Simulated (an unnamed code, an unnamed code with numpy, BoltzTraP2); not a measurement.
# Strain and the band edges of NaCl

Aim: how do the band edges of NaCl move and split under small strains? The cell was relaxed beforehand at this level; its volume lies 4.6 % under that of the starting entry.

Calculated with the unnamed code; DFT PBEsol, scalar-relativistic, plane waves, PAW.

This is a report of a sequence of runs, with most program output left out.

### Step 1. The structure

The structure is cubic, space group Pm-3m (No. 221). The conventional cell has a = 3.447 Å, b = 3.447 Å, c = 3.447 Å, α = 90.00°, β = 90.00°, γ = 90.00°. Nearest to Na lie 8 Cl at 2.99 Å. Nearest to Cl lie 8 Na at 2.99 Å. Farther neighbours and most contacts between anions are not listed.

### Step 2. Tighter thresholds

The runs that follow take small differences, which need a base closer to rest than an ordinary relaxation gives.

Input file input.yaml:

```yaml
crystal:
  lattice:
    - [3.4471502297, 0.0, 0.0]
    - [0.0, 3.4471502297, 0.0]
    - [0.0, 0.0, 3.4471502297]
  atoms:
    - { symbol: Na, position: [0.0, 0.0, 0.0] }
    - { symbol: Cl, position: [0.5, 0.5, 0.5] }
kpoints:
  mp_grid: { grid: [6, 6, 6] }
hamiltonian:
  xc: pbesol
scf:
  occupations: { method: fixed }
output:
  forces: true
  stress: true
  eigenvalues: true
relax:
  adjacent_minimum: "off"
  f_tol: 0.001
  max_steps: 60
  cell: { stress_tol: 0.01 }
```

The run is started by

```bash
$ dft run input.yaml --threads 2 --pin off --max-ram 5120MiB --backend cpu --events-out ev --progress --plain --runs-dir out
```

Run time: 0.79 s. Hardware: 2 threads of Arm Neoverse V2, shared host; peak memory 0.27 GiB.

Little changed from the start: no atom moved by 0.005 Å and no cell edge by 0.1 %.

A gap read on the k-mesh alone can miss the band edges.

This step gave:

| Quantity | Value |
| --- | --- |
| free energy | -2540.0169 eV |
| pressure | -3.16e-4 GPa |
| energy per atom | -1270.0084 eV |
| volume per atom | 20.48 Å³ |
| VBM k | 0, -0.5, -0.5 |
| CBM k | 0, 0, 0 |
| gap on the ground-state mesh | 3.994 eV |
| direct gap on the ground-state mesh | 4.535 eV |

### Step 3. Effective masses

Central differences along 13 directions give the curvature at each extremum. Two step lengths are used, which the caption names.

input.yaml, the sections that differ from step 2:

```yaml
scf:
  occupations: { method: gaussian, width: 0.01 }
  n_extra_bands: 8
output:
  eigenvalues: true
  eigenstates:
    kpoints:
      - [0.0, 0.0, 0.0]
      - [0.004389048, 0.0, 0.0]
      - [0.0, 0.004389048, 0.0]
      - [0.0, 0.0, 0.004389048]
      - [0.003103526, 0.003103526, 0.0]
      - [0.003103526, -0.003103526, 0.0]
      - [0.003103526, 0.0, 0.003103526]
      - [0.003103526, 0.0, -0.003103526]
      [... 98 more points cut here ...]
checkpoint:
  read: start.run
  write: ck
  compress: false
  write_wavefunctions: false
  write_every: 100000
# crystal, kpoints, hamiltonian: as in step 2
# relax: removed
```

Wall time 1.1 s (2 threads); peak memory 0.26 GiB; 2.1 s of CPU time.

This step gave:

| Property | Result |
| --- | --- |
| gap | 3.994 eV |
| least direct gap at the extrema | 4.535 eV |

Principal masses from central differences at 0.008 and 0.03 1/Å; none where several bands meet, where no mass tensor could be fitted or where the gap at the point is too small for a parabola. Band extrema:

```
      band  point  k1    k2    k3  valleys in the zone  degeneracy  E - E_VBM (eV)  direct gap there (eV)  m1 (m_e)  m2 (m_e)  m3 (m_e)  DOS mass of one valley (m_e)  conductivity mass (m_e)  non-parabolicity (1/eV)
conduction      Γ   0     0     0                    1           1           3.994                  4.535     0.358     0.358     0.358                         0.358                    0.358                        -
   valence      M   0  -0.5  -0.5                    3           1               0                   5.39     0.494      4.23      4.23                          2.07                      1.2                        -
```

The refined gap is 3.994 eV, within a few meV of the value on the ground-state mesh.

### Step 4. Strained cell: uniform, +0.5 %

Uniform scaling of the cell gives the volume potentials and the stiffness against it.

The cell differs from the one that the last finished run ended in (a 3.447 → 3.464 Å, b 3.447 → 3.464 Å, c 3.447 → 3.464 Å).

Input file input.yaml:

```yaml
crystal:
  lattice:
    - [3.4643859808, 0.0, 0.0]
    - [0.0, 3.4643859808, 0.0]
    - [0.0, 0.0, 3.4643859808]
  atoms:
    - { symbol: Na, position: [0.0, 0.0, 0.0] }
    - { symbol: Cl, position: [0.5, 0.5, 0.5] }
kpoints:
  mp_grid: { grid: [6, 6, 6] }
hamiltonian:
  xc: pbesol
scf:
  occupations: { method: gaussian, width: 0.01 }
  n_extra_bands: 6
output:
  forces: true
  stress: true
  eigenvalues: true
  eigenstates:
    kpoints: [[0.0, 0.0, 0.0], [0.0, 0.5, 0.5], [0.5, 0.0, 0.5], [0.5, 0.5, 0.0]]
  write_potential: true
  volumetric_format: npy
```

It took 0.53 s on 2 threads; peak memory 0.26 GiB; 0.92 s of CPU time.

From the run's Fermi level; bands 1 to 8 are filled. Levels at the listed points:

```
 k1   k2   k3  band 6 (eV)  band 7 (eV)  band 8 (eV)  band 9 (eV)  band 10 (eV)  band 11 (eV)
  0    0    0         -2.5         -2.5         -2.5        1.972         6.334         6.334
  0  0.5  0.5       -4.395       -4.395       -1.972        3.425         7.755          9.11
0.5    0  0.5       -4.395       -4.395       -1.972        3.425         7.755          9.11
0.5  0.5    0       -4.395       -4.395       -1.972        3.425         7.755          9.11
```

The pressure is -0.41 GPa.

The run ends at a pressure of -0.41 GPa.

### Step 5. Strained cell: uniform, -0.5 %

The opposite sign, so that central differences cancel the even orders.

The cell differs from the one that the last finished run ended in (a 3.464 → 3.430 Å, b 3.464 → 3.430 Å, c 3.464 → 3.430 Å).

Changes to input.yaml since step 4:

```diff
@@ -2,5 +2,5 @@
   lattice:
-    - [3.4643859808, 0.0, 0.0]
-    - [0.0, 3.4643859808, 0.0]
-    - [0.0, 0.0, 3.4643859808]
+    - [3.4299144786, 0.0, 0.0]
+    - [0.0, 3.4299144786, 0.0]
+    - [0.0, 0.0, 3.4299144786]
   atoms:
```

Elapsed: 0.53 s, on 2 threads; peak memory 0.26 GiB.

From the run's Fermi level; bands 1 to 8 are filled. Levels at the listed points:

```
 k1   k2   k3  band 6 (eV)  band 7 (eV)  band 8 (eV)  band 9 (eV)  band 10 (eV)  band 11 (eV)
  0    0    0       -2.577       -2.577       -2.577        2.023         6.241         6.241
  0  0.5  0.5       -4.559       -4.559       -2.023        3.359          7.76         9.258
0.5    0  0.5       -4.559       -4.559       -2.023        3.359          7.76         9.258
0.5  0.5    0       -4.559       -4.559       -2.023        3.359          7.76         9.258
```

The pressure is 0.45 GPa.

The run ends at a pressure of 0.45 GPa.

### Step 6. Strained cell: along z, +0.5 %

A stretch along z lowers the symmetry: it can split degenerate edges and shift valleys on the z axis against those on x and y.

The cell differs from the one that the last finished run ended in (a 3.430 → 3.447 Å, b 3.430 → 3.447 Å, c 3.430 → 3.464 Å).

Changes to input.yaml since step 5:

```diff
@@ -2,5 +2,5 @@
   lattice:
-    - [3.4299144786, 0.0, 0.0]
-    - [0.0, 3.4299144786, 0.0]
-    - [0.0, 0.0, 3.4299144786]
+    - [3.4471502297, 0.0, 0.0]
+    - [0.0, 3.4471502297, 0.0]
+    - [0.0, 0.0, 3.4643859808]
   atoms:
```

The job ended after 0.78 s (2 threads; peak memory 0.27 GiB; 1.4 s of CPU time).

From the run's Fermi level; bands 1 to 8 are filled. Levels at the listed points:

```
 k1   k2   k3  band 6 (eV)  band 7 (eV)  band 8 (eV)  band 9 (eV)  band 10 (eV)  band 11 (eV)
  0    0    0        -2.56       -2.515       -2.515        1.983         6.276         6.322
  0  0.5  0.5       -4.464       -4.447       -1.983         3.39         7.767         9.135
0.5    0  0.5       -4.464       -4.447       -1.983         3.39         7.767         9.135
0.5  0.5    0        -4.45        -4.45       -2.014        3.416         7.723         9.146
```

At this level the gap is 3.97 eV on the k-mesh of the self-consistent run, which can miss the band edges.

### Step 7. Strained cell: along z, -0.5 %

The same strain reversed: the difference of the two runs gives the linear term.

The cell differs from the one that the last finished run ended in (c 3.464 → 3.430 Å).

Changes to input.yaml since step 6:

```diff
@@ -4,3 +4,3 @@
     - [0.0, 3.4471502297, 0.0]
-    - [0.0, 0.0, 3.4643859808]
+    - [0.0, 0.0, 3.4299144786]
   atoms:
```

It took 0.74 s on 2 threads; peak memory 0.27 GiB.

From the run's Fermi level; bands 1 to 8 are filled. Levels at the listed points:

```
 k1   k2   k3  band 6 (eV)  band 7 (eV)  band 8 (eV)  band 9 (eV)  band 10 (eV)  band 11 (eV)
  0    0    0       -2.576       -2.576       -2.531        1.995         6.239         6.287
  0  0.5  0.5       -4.521       -4.503       -2.026         3.38         7.734         9.172
0.5    0  0.5       -4.521       -4.503       -2.026         3.38         7.734         9.172
0.5  0.5    0       -4.517       -4.517       -1.995        3.355         7.778         9.206
```

The run ends at a pressure of 0.15 GPa.

### Step 8. Strained cell: shear along [111], +0.5 %

A shear along [111] gives the trigonal potential and C44.

The cell differs from the one that the last finished run ended in (c 3.430 → 3.447 Å, α 90.0 → 89.4°, β 90.0 → 89.4°, γ 90.0 → 89.4°).

Changes to input.yaml since step 7:

```diff
@@ -2,5 +2,5 @@
   lattice:
-    - [3.4471502297, 0.0, 0.0]
-    - [0.0, 3.4471502297, 0.0]
-    - [0.0, 0.0, 3.4299144786]
+    - [3.4471502297, 0.0172357511, 0.0172357511]
+    - [0.0172357511, 3.4471502297, 0.0172357511]
+    - [0.0172357511, 0.0172357511, 3.4471502297]
   atoms:
```

It took 0.69 s on 2 threads; peak memory 0.27 GiB; 1.2 s of CPU time.

From the run's Fermi level; bands 1 to 8 are filled. Levels at the listed points:

```
 k1   k2   k3  band 6 (eV)  band 7 (eV)  band 8 (eV)  band 9 (eV)  band 10 (eV)  band 11 (eV)
  0    0    0       -2.553       -2.553       -2.509        1.998          6.29          6.29
  0  0.5  0.5        -4.49       -4.462       -1.998        3.394         7.755         9.127
0.5    0  0.5        -4.49       -4.462       -1.998        3.394         7.755         9.127
0.5  0.5    0        -4.49       -4.462       -1.998        3.394         7.755         9.127
```

The run ends at a pressure of 0.01 GPa.

### Step 9. Strained cell: shear along [111], -0.5 %

The cell differs from the one that the last finished run ended in (α 89.4 → 90.6°, β 89.4 → 90.6°, γ 89.4 → 90.6°).

input.yaml, the sections that differ from step 8:

```yaml
crystal:
  lattice:
    - [3.4471502297, -0.0172357511, -0.0172357511]
    - [-0.0172357511, 3.4471502297, -0.0172357511]
    - [-0.0172357511, -0.0172357511, 3.4471502297]
  atoms:
    - { symbol: Na, position: [0.0, 0.0, 0.0] }
    - { symbol: Cl, position: [0.5, 0.5, 0.5] }
# kpoints, hamiltonian, scf, output: as in step 8
```

It took 0.68 s on 2 threads; peak memory 0.27 GiB.

From the run's Fermi level; bands 1 to 8 are filled. Levels at the listed points:

```
 k1   k2   k3  band 6 (eV)  band 7 (eV)  band 8 (eV)  band 9 (eV)  band 10 (eV)  band 11 (eV)
  0    0    0       -2.567       -2.523       -2.523        1.998          6.29          6.29
  0  0.5  0.5        -4.49       -4.462       -1.998        3.394         7.755         9.127
0.5    0  0.5        -4.49       -4.462       -1.998        3.394         7.755         9.127
0.5  0.5    0        -4.49       -4.462       -1.998        3.394         7.755         9.127
```

The run ends at a pressure of 0.01 GPa.

### Step 10. Deformation potentials

Levels of different cells share no zero. Differences between bands need none; single edges are taken against the potential at the nuclei and a deep semicore band.

This step: DFT PBEsol, scalar-relativistic, plane waves, PAW (unnamed code with numpy post-processing).

This step gave:

```yaml
bulk_modulus: 28.7 GPa
conduction_volume_potential: -2.671 eV, from the deepest semicore band
valence_volume_potential: 0.728 eV, from the deepest semicore band
c11: 82 GPa
c12: 2 GPa
c44: -0.9 GPa
effective_acoustic_potentials: 2.67 eV, electrons, as the scattering model takes them: the volume part, with a shear part where a uniaxial potential or b and d were obtained; below cubic symmetry the r.m.s. over the strain directions that were run, each counted once
volume_deformation_potential_of_the_gap: -3.399 eV, dE_gap/dlnV
pressure_coefficient_of_the_gap: 118.4 meV/GPa
```

Central differences at +-0.005; hydro per unit volume strain; trig: xy = yz = xz; mean over a degenerate set; potential at the nuclei: smooth potential under a Gaussian of 0.2 Å, mean over atoms; neither reference gives absolute potentials. Deformation, by row:

```
strain        band  point  kx (Å⁻¹)  ky (Å⁻¹)  kz (Å⁻¹)  dE/d(strain), from the electrostatic potential at the nuclei (eV)  the same from the deepest semicore band (eV)  lowest branch less the mean (eV)  highest branch less the mean (eV)
 hydro  conduction      Γ         0         0         0                                                             -3.753                                        -2.671                                 -                                  -
 hydro     valence      M         0    -0.911    -0.911                                                             -0.354                                         0.728                                 -                                  -
    zz  conduction      Γ         0         0         0                                                             -3.744                                        -2.643                                 -                                  -
    zz     valence      M         0    -0.911    -0.911                                                              1.747                                         2.848                                 -                                  -
    zz     valence      M    -0.911    -0.911         0                                                             -4.501                                          -3.4                                 -                                  -
  trig  conduction      Γ         0         0         0                                                             -0.003                                        -0.008                                 -                                  -
  trig     valence      M         0    -0.911    -0.911                                                              -0.01                                        -0.015                                 -                                  -
```

One per cent more volume, by uniform scaling, moves the gap of 3.99 eV by -34 meV.

### Step 11. Results

```json
{
 "bulk modulus": "28.7 GPa",
 "conduction volume potential": "-2.671 eV, from the deepest semicore band",
 "valence volume potential": "0.728 eV, from the deepest semicore band",
 "C11": "82 GPa",
 "C12": "2 GPa",
 "C44": "-0.9 GPa",
 "effective acoustic potentials": "2.67 eV, electrons, as the scattering model takes them: the volume part, with a shear part where a uniaxial potential or b and d were obtained; below cubic symmetry the r.m.s. over the strain directions that were run, each counted once",
 "volume deformation potential of the gap": "-3.399 eV, dE_gap/dlnV",
 "pressure coefficient of the gap": "118.4 meV/GPa"
}
```

In words: The gap changes by -3.40 eV per unit of uniform volume strain, and by 118 meV per GPa of hydrostatic pressure. Uniform shrinking of the cell opens the gap. Differences between bands need no reference. Shifts of a single edge depend on the reference, and neither one used here is absolute. An elastic constant combination is negative: this structure is mechanically unstable.

[Launcher and loader lines and one remark on files are left out of these logs.]

[Logs are printed without paths, hosts, clocks, repeated set-up lines and the standing remarks that a program may print on its own settings, such as how far it seeks lower states.]

[Hosts, paths, dates, database ids (printed as entryN), source tags and the programs' standing remarks are cut or masked in the printed files.]
